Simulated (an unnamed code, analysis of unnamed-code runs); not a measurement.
# V_Sc in monolayer ScCl3: energy, spin and levels, part 2 of 3

We look for the structure, spin, formation energy and gap states of neutral V_Sc in monolayer ScCl3. Model: a cell of 32 host atoms with 1 Sc taken out.

unnamed code; plane-wave PAW DFT, PBE; supercells relaxed in a periodic cell with vacuum, the primitive cell and the final single points with the Coulomb interaction cut along the normal.

So far. Step 4 (Band edges against the vacuum level): The band edges were searched for over the zone, on the density of this mesh. The valence top lies 8.21 eV and the conduction bottom 4.29 eV below the vacuum level: a gap of 3.92 eV.

**5. Relaxing the neutral defect**

Level of this step: plane-wave PAW DFT, PBE, fully periodic cell with vacuum; relaxation of a defect in a monolayer at fixed charge, a uniform background where charged (unnamed code).

Atoms start from random displacements, so no symmetry is imposed. The relaxation runs in a plain periodic cell, 17 Å high against 33 Å with the cut-off, with 14 Å between the perfect sheet and its image; that is cheaper, but a defect with a dipole feels the field of its images there. The electron count is odd, and the moment is held at 1 μB.

Input file q0_M1.relax/input.yaml:

```yaml
crystal:
  lattice:
    - [12.97238876, 0.0, 0.0]
    - [-6.48619438, 11.23441821, 0.0]
    - [0.0, 0.0, 17.0]
  atoms:
    - { symbol: Sc, position: [0.0, 0.0, 0.50001103] }
    - { symbol: Sc, position: [0.33333333, 0.16666667, 0.49998897] }
    - { symbol: Cl, position: [-0.0173535, 0.14931085, 0.41602545] }
    - { symbol: Cl, position: [0.16666434, 0.5173535, 0.41602545] }
    - { symbol: Cl, position: [0.35068915, 0.33333566, 0.41602545] }
    - { symbol: Cl, position: [0.35068683, 0.51735582, 0.58397455] }
    - { symbol: Cl, position: [0.16666899, 0.14931317, 0.58397455] }
    - { symbol: Cl, position: [-0.01735582, 0.33333101, 0.58397455] }
    - { symbol: Sc, position: [0.0, 0.5, 0.50001103] }
    - { symbol: Sc, position: [0.33333333, 0.66666667, 0.49998897] }
    - { symbol: Cl, position: [-0.0173535, 0.64931085, 0.41602545] }
    - { symbol: Cl, position: [0.16666434, 1.0173535, 0.41602545] }
    - { symbol: Cl, position: [0.35068915, 0.83333566, 0.41602545] }
    - { symbol: Cl, position: [0.35068683, 1.01735582, 0.58397455] }
    - { symbol: Cl, position: [0.16666899, 0.64931317, 0.58397455] }
    - { symbol: Cl, position: [-0.01735582, 0.83333101, 0.58397455] }
    - { symbol: Sc, position: [0.5, 0.0, 0.50001103] }
    - { symbol: Sc, position: [0.83333333, 0.16666667, 0.49998897] }
    - { symbol: Cl, position: [0.4826465, 0.14931085, 0.41602545] }
    - { symbol: Cl, position: [0.66666434, 0.5173535, 0.41602545] }
    - { symbol: Cl, position: [0.85068915, 0.33333566, 0.41602545] }
    - { symbol: Cl, position: [0.85068683, 0.51735582, 0.58397455] }
    - { symbol: Cl, position: [0.66666899, 0.14931317, 0.58397455] }
    - { symbol: Cl, position: [0.48264418, 0.33333101, 0.58397455] }
    - { symbol: Sc, position: [0.83333333, 0.66666667, 0.49998897] }
    - { symbol: Cl, position: [0.4826465, 0.64931085, 0.41602545] }
    - { symbol: Cl, position: [0.66666434, 1.0173535, 0.41602545] }
    - { symbol: Cl, position: [0.85068915, 0.83333566, 0.41602545] }
    - { symbol: Cl, position: [0.85068683, 1.01735582, 0.58397455] }
    - { symbol: Cl, position: [0.66666899, 0.64931317, 0.58397455] }
    - { symbol: Cl, position: [0.48264418, 0.83333101, 0.58397455] }
basis:
  ecutwfc: 420
  xc_grid: 2
hamiltonian:
  xc: pbe
kpoints:
  mp_grid: { grid: [1, 1, 1] }
magnetization:
  spin_polarized: true
  initial_magnetization: 1
  spin_locking: { lock_magnetization: hard }
scf:
  occupations: { method: fixed }
  max_iter: 100
output:
  forces: true
relax:
  f_tol: 0.02
  max_steps: 80
  random_displacement: { amplitude: 0.08, seed: 1296 }
```

Started as:

```
$ dft run input.yaml --threads 4 --pin off --max-ram 15073MiB --backend cpu --events-out ev --progress --plain --runs-dir out
```

Numbers of over 12 decimals in the logs are rounded to 6 here.

What it wrote:

```text
[...]
Crystal: 31 atoms, lattice volume = 2477.533 Å³
Basis set: ecut = 420 eV, 48393 PW (Γ), exchange–correlation on 180×180×240 points (8 copies of the dense FFT grid, shifted against one another)
Bands: 154, of which v1, the nominal top of the filled ones, is band 123 counted from 1 (122 counted from 0)
Symmetry: 1 space group operations
k-points: 1
[...]
Starting moments: Σ|m| = 1 μB on 31 of 31 sites
[...]
SCF iter   1: F=—  HF=-40918.574057 eV  |F-HF|=—  |Δ(HF+E_count)|=         —  Δρ=1.14e-2 (↑1.14e-2 ↓1.13e-2)  dr2=1.92e1  dr2_m=9.93e-2  M=1.000 μB ∫|m|=1.036 μB  β_m=0.30  ethr=3.10e-3  ⟨swp⟩=4.0  Hψ=868  notcnv=0  defer=54
[...]
spin=Collinear: Resta preconditioning applied to the charge; magnetization (m = ρ↑ − ρ↓) channel mixes plain (no charge-response kernel on spin).
SCF iter   2: F=—  HF=-40916.095519 eV  |F-HF|=—  |Δ(HF+E_count)|=    2.48e0  Δρ=9.24e-3 (↑7.91e-3 ↓9.24e-3)  dr2=1.46e1  dr2_m=1.25e-1  M=1.000 μB ∫|m|=1.048 μB  β_m=0.32  ethr=3.10e-3  ⟨swp⟩=2.5  Hψ=483  notcnv=0  defer=57
[...]
SCF iter  24: F=-40914.470406 eV  HF=-40914.470406 eV  |F-HF|=4.01e-7  |Δ(HF+E_count)|=   3.18e-7  Δρ=3.30e-6 (↑3.30e-6 ↓2.11e-6)  dr2=6.27e-7  dr2_m=1.07e-7  M=1.000 μB ∫|m|=3.112 μB  ethr=1.14e-9  ⟨swp⟩=3.0  Hψ=665  notcnv=0
SCF 1 converged in 24 iterations: F = -40914.470406 eV  dr2 = 6.27e-7
[...]
relax step   1: F+E_penalty+E_count = -40914.47040552 eV  Δ(F+E_penalty+E_count) = +0.000e0 eV  max|allowed force component| = 9.817e-1 eV/Å  Δτ_max = 0.0000 Å  (24 SCF iters, dr2 threshold 1.00e-5 eV, accepted)
[...]
relax step   2: F+E_penalty+E_count = -40915.19417337 eV  Δ(F+E_penalty+E_count) = -7.238e-1 eV  max|allowed force component| = 3.972e-1 eV/Å  Δτ_max = 0.1932 Å  (10 SCF iters, dr2 threshold 6.02e-5 eV, accepted)
relax step   3: F+E_penalty+E_count = -40915.45529866 eV  Δ(F+E_penalty+E_count) = -2.611e-1 eV  max|allowed force component| = 4.562e-1 eV/Å  Δτ_max = 0.1948 Å  (9 SCF iters, dr2 threshold 9.86e-6 eV, accepted)
relax step   4: F+E_penalty+E_count = -40915.58161391 eV  Δ(F+E_penalty+E_count) = -1.263e-1 eV  max|allowed force component| = 2.427e-1 eV/Å  Δτ_max = 0.1382 Å  (7 SCF iters, dr2 threshold 3.41e-5 eV, accepted)
relax step   5: F+E_penalty+E_count = -40915.60184507 eV  Δ(F+E_penalty+E_count) = -2.023e-2 eV  max|allowed force component| = 4.932e-2 eV/Å  Δτ_max = 0.0956 Å  (7 SCF iters, dr2 threshold 1.67e-5 eV, accepted)
[...]
relax step   6: F+E_penalty+E_count = -40915.60276817 eV  Δ(F+E_penalty+E_count) = -9.231e-4 eV  max|allowed force component| = 1.116e-2 eV/Å  Δτ_max = 0.0196 Å  (8 SCF iters, accepted)
SCF converged after 8 iterations
Stability checked in part: among states of this total moment the steps that led to this state did not find it unstable. No probe was made; neither looks for a lower state of another moment (fixed_total_moment; see scf.lower_state_search)
Magnetization: 1.0000 μB (123.0000 up, 122.0000 down)
Absolute magnetization: 3.2589 μB (∫|ρ↑−ρ↓|, with the PAW one-centre terms)
[...]
Per-site moments (μB) at R_I (Å): [(1.904110713635792e-5, 1.020098), (-0.00956236, 1.005957), (0.000375989, 1.031340), [... 28 left out ...]
Free energy (F): -40915.602768 eV
[...]
Internal energy: -40915.602768 eV  (E = F + TS)
E sigma→0 (E₀):  -40915.602768 eV
Fermi energy:    -4.676915 (↑ -4.676915, ↓ -4.679443) eV
[...]
--- Forces (eV/Å), atoms counted from 1 ---
  atom   1  Sc    -0.01116379     0.00649415     0.00645939
  atom   2  Sc    -0.00052399     0.00352660     0.00729614
  atom   3  Cl     0.00346297    -0.00223330    -0.00245006
  atom   4  Cl     0.00151530     0.00288070    -0.00228089
  atom   5  Cl    -0.00034563    -0.00084095    -0.00039697
  atom   6  Cl    -0.00259204     0.00082816    -0.00020596
  atom   7  Cl     0.00065605    -0.00259151    -0.00390972
  atom   8  Cl     0.00023943     0.00296112    -0.00335343
  atom   9  Sc     0.00074931    -0.00612172     0.01088836
  atom  10  Sc     0.00092238    -0.00243088     0.00321375
  atom  11  Cl    -0.00176048     0.00032529    -0.00248314
  atom  12  Cl    -0.00182139    -0.00406378    -0.00400617
  atom  13  Cl    -0.00091927    -0.00009227    -0.00025675
  atom  14  Cl    -0.00451283    -0.00055911    -0.00195489
  atom  15  Cl     0.00123781     0.00465816    -0.00344342
  atom  16  Cl     0.00338508    -0.00159859    -0.00199581
  atom  17  Sc     0.00544693     0.00404636     0.00821051
  atom  18  Sc     0.00168404    -0.00065480     0.00907785
  atom  19  Cl    -0.00277811    -0.00344964    -0.00205329
  atom  20  Cl     0.00138936     0.00078954    -0.00157153
  atom  21  Cl     0.00216812     0.00306407    -0.00303641
  atom  22  Cl    -0.00273193    -0.00045746    -0.00399224
  atom  23  Cl    -0.00483214    -0.00037530    -0.00214525
  atom  24  Cl     0.00336976     0.00027903     0.00052225
  atom  25  Sc     0.00007826    -0.00270693     0.00566936
  atom  26  Cl    -0.00074511    -0.00074316     0.00084291
  atom  27  Cl    -0.00352330     0.00018783    -0.00213886
  atom  28  Cl     0.00606548     0.00279076    -0.00315988
  atom  29  Cl     0.00210012    -0.00488846    -0.00377213
  atom  30  Cl     0.00110069     0.00205206    -0.00058423
  atom  31  Cl     0.00267812    -0.00107842    -0.00301799
  max |Σ_I F_I| component: 2.85e-5 eV/Å
--- Relaxed structure (6 steps of the walk, 6 accepted, 0 SCFs on fresh bases) ---
  F+E_penalty+E_count = -40915.60276817 eV   max|allowed force component| = 1.116e-2 eV/Å
  atoms:
    - { symbol: Sc, position: [-0.000932, 0.002720, 0.499990] }
    - { symbol: Sc, position: [0.325413, 0.149815, 0.499794] }
    - { symbol: Cl, position: [-0.014147, 0.154385, 0.416438] }
    - { symbol: Cl, position: [0.162777, 0.521490, 0.413455] }
    - { symbol: Cl, position: [0.362512, 0.330702, 0.431702] }
    - { symbol: Cl, position: [0.362117, 0.531939, 0.566623] }
    - { symbol: Cl, position: [0.163927, 0.143043, 0.585665] }
    - { symbol: Cl, position: [-0.014699, 0.332946, 0.583144] }
    - { symbol: Sc, position: [-0.001467, 0.497685, 0.499482] }
    - { symbol: Sc, position: [0.324950, 0.675990, 0.498981] }
    - { symbol: Cl, position: [-0.013275, 0.648556, 0.412128] }
    - { symbol: Cl, position: [0.161205, 1.013940, 0.412273] }
    - { symbol: Cl, position: [0.353381, 0.840330, 0.411525] }
    - { symbol: Cl, position: [0.353613, 1.013903, 0.587360] }
    - { symbol: Cl, position: [0.161370, 0.647856, 0.587117] }
    - { symbol: Cl, position: [-0.013442, 0.840211, 0.587857] }
    - { symbol: Sc, position: [0.504124, 0.002228, 0.499455] }
    - { symbol: Sc, position: [0.834047, 0.167701, 0.499689] }
    - { symbol: Cl, position: [0.480510, 0.143462, 0.414142] }
    - { symbol: Cl, position: [0.670069, 0.532491, 0.431836] }
    - { symbol: Cl, position: [0.846682, 0.332495, 0.416328] }
    - { symbol: Cl, position: [0.858482, 0.521994, 0.585655] }
    - { symbol: Cl, position: [0.668816, 0.153395, 0.583304] }
    - { symbol: Cl, position: [0.468688, 0.330535, 0.568240] }
    - { symbol: Sc, position: [0.850807, 0.676367, 0.500015] }
    - { symbol: Cl, position: [0.468414, 0.638964, 0.430321] }
    - { symbol: Cl, position: [0.669270, 1.015718, 0.416213] }
    - { symbol: Cl, position: [0.857517, 0.838104, 0.414587] }
    - { symbol: Cl, position: [0.848153, 1.016946, 0.583654] }
    - { symbol: Cl, position: [0.669752, 0.638661, 0.568199] }
    - { symbol: Cl, position: [0.479627, 0.837191, 0.584948] }
```

Wall time 94 s (4 threads of Arm Neoverse V2, shared host); peak memory 2.6 GiB.

In the next tables energies count from the displaced start, and moves from the positions in the input.

The steps of the relaxation:

```
step  energy less that of the first step (eV)  largest force component (eV/Å)
   1                                   0.0000                          0.9817
   2                                  -0.7238                          0.3972
   3                                  -0.9849                          0.4562
   4                                  -1.1112                          0.2427
   5                                  -1.1314                          0.0493
   6                                  -1.1324                          0.0112
```

The atoms that moved most (Å, from the sites as typed, ahead of the random displacement, the mean shift of all atoms taken out):

```
atom      dx      dy      dz  length
 Cl6   0.053   0.155  -0.290   0.333
 Cl5   0.169  -0.039   0.272   0.323
Cl20  -0.055   0.161   0.274   0.323
Cl30   0.108  -0.129  -0.263   0.312
Cl24  -0.164  -0.041  -0.262   0.312
Cl26  -0.119  -0.125   0.248   0.302
 Sc2   0.006  -0.198   0.002   0.199
Sc10  -0.170   0.096  -0.012   0.196
```

Final coordinates:

```xyz
31
Lattice="12.9724 0.0000 0.0000 -6.4862 11.2344 0.0000 0.0000 0.0000 17.0000" Properties=species:S:1:pos:R:3
Sc   -0.0297    0.0306    8.4998
Sc    3.2497    1.6831    8.4965
Cl   -1.1849    1.7344    7.0795
Cl   -1.2709    5.8586    7.0287
Cl    2.5577    3.7152    7.3389
Cl    1.2473    5.9760    9.6326
Cl    1.1987    1.6070    9.9563
Cl   -2.3502    3.7405    9.9134
Sc   -3.2471    5.5912    8.4912
Sc   -0.1692    7.5944    8.4827
Cl   -4.3789    7.2862    7.0062
Cl   -4.4854   11.3910    7.0086
Cl   -0.8663    9.4406    6.9959
Cl   -1.9892   11.3906    9.9851
Cl   -2.1088    7.2783    9.9810
Cl   -5.6241    9.4393    9.9936
Sc    6.5252    0.0250    8.4907
Sc    9.7318    1.8840    8.4947
Cl    5.3028    1.6117    7.0404
Cl    5.2386    5.9822    7.3412
Cl    8.8269    3.7354    7.0776
Cl    7.7508    5.8643    9.9561
Cl    7.6812    1.7233    9.9162
Cl    3.9361    3.7134    9.6601
Sc    6.6499    7.5986    8.5003
Cl    1.9320    7.1784    7.3154
Cl    2.0939   11.4110    7.0756
Cl    5.6879    9.4156    7.0480
Cl    4.4065   11.4248    9.9221
Cl    4.5458    7.1750    9.6594
Cl    0.7917    9.4054    9.9441
```

Neighbours of the ideal centre at the end:

```
atom  distance (Å)
 Cl6         2.323
 Cl5         2.331
Cl24         2.335
Cl20         2.336
Cl30         2.338
Cl26         2.358
 Sc2         3.934
Sc25         3.941
Sc10         3.944
```

Among the atoms that came to bonding distance: Cl30–Cl20 2.70 Å (from 3.33).

With the common shift of the atoms taken out, the largest displacement is 0.33 Å, and the sheet with its defect is 0.14 Å thicker than the perfect one.

(Continued in part 3 of 3.)

[Logs are printed without paths, hosts, clocks, repeated set-up lines and the standing remarks that a program may print on its own settings, such as how far it seeks lower states.]

[Hosts, paths, dates, database ids (printed as entryN), source tags and the programs' standing remarks are cut or masked in the printed files.]

[Maps of the electrostatic potential energy from the unnamed code leave out the sawtooth potential of an applied field or a dipole correction, so their vacuum need not be flat.]
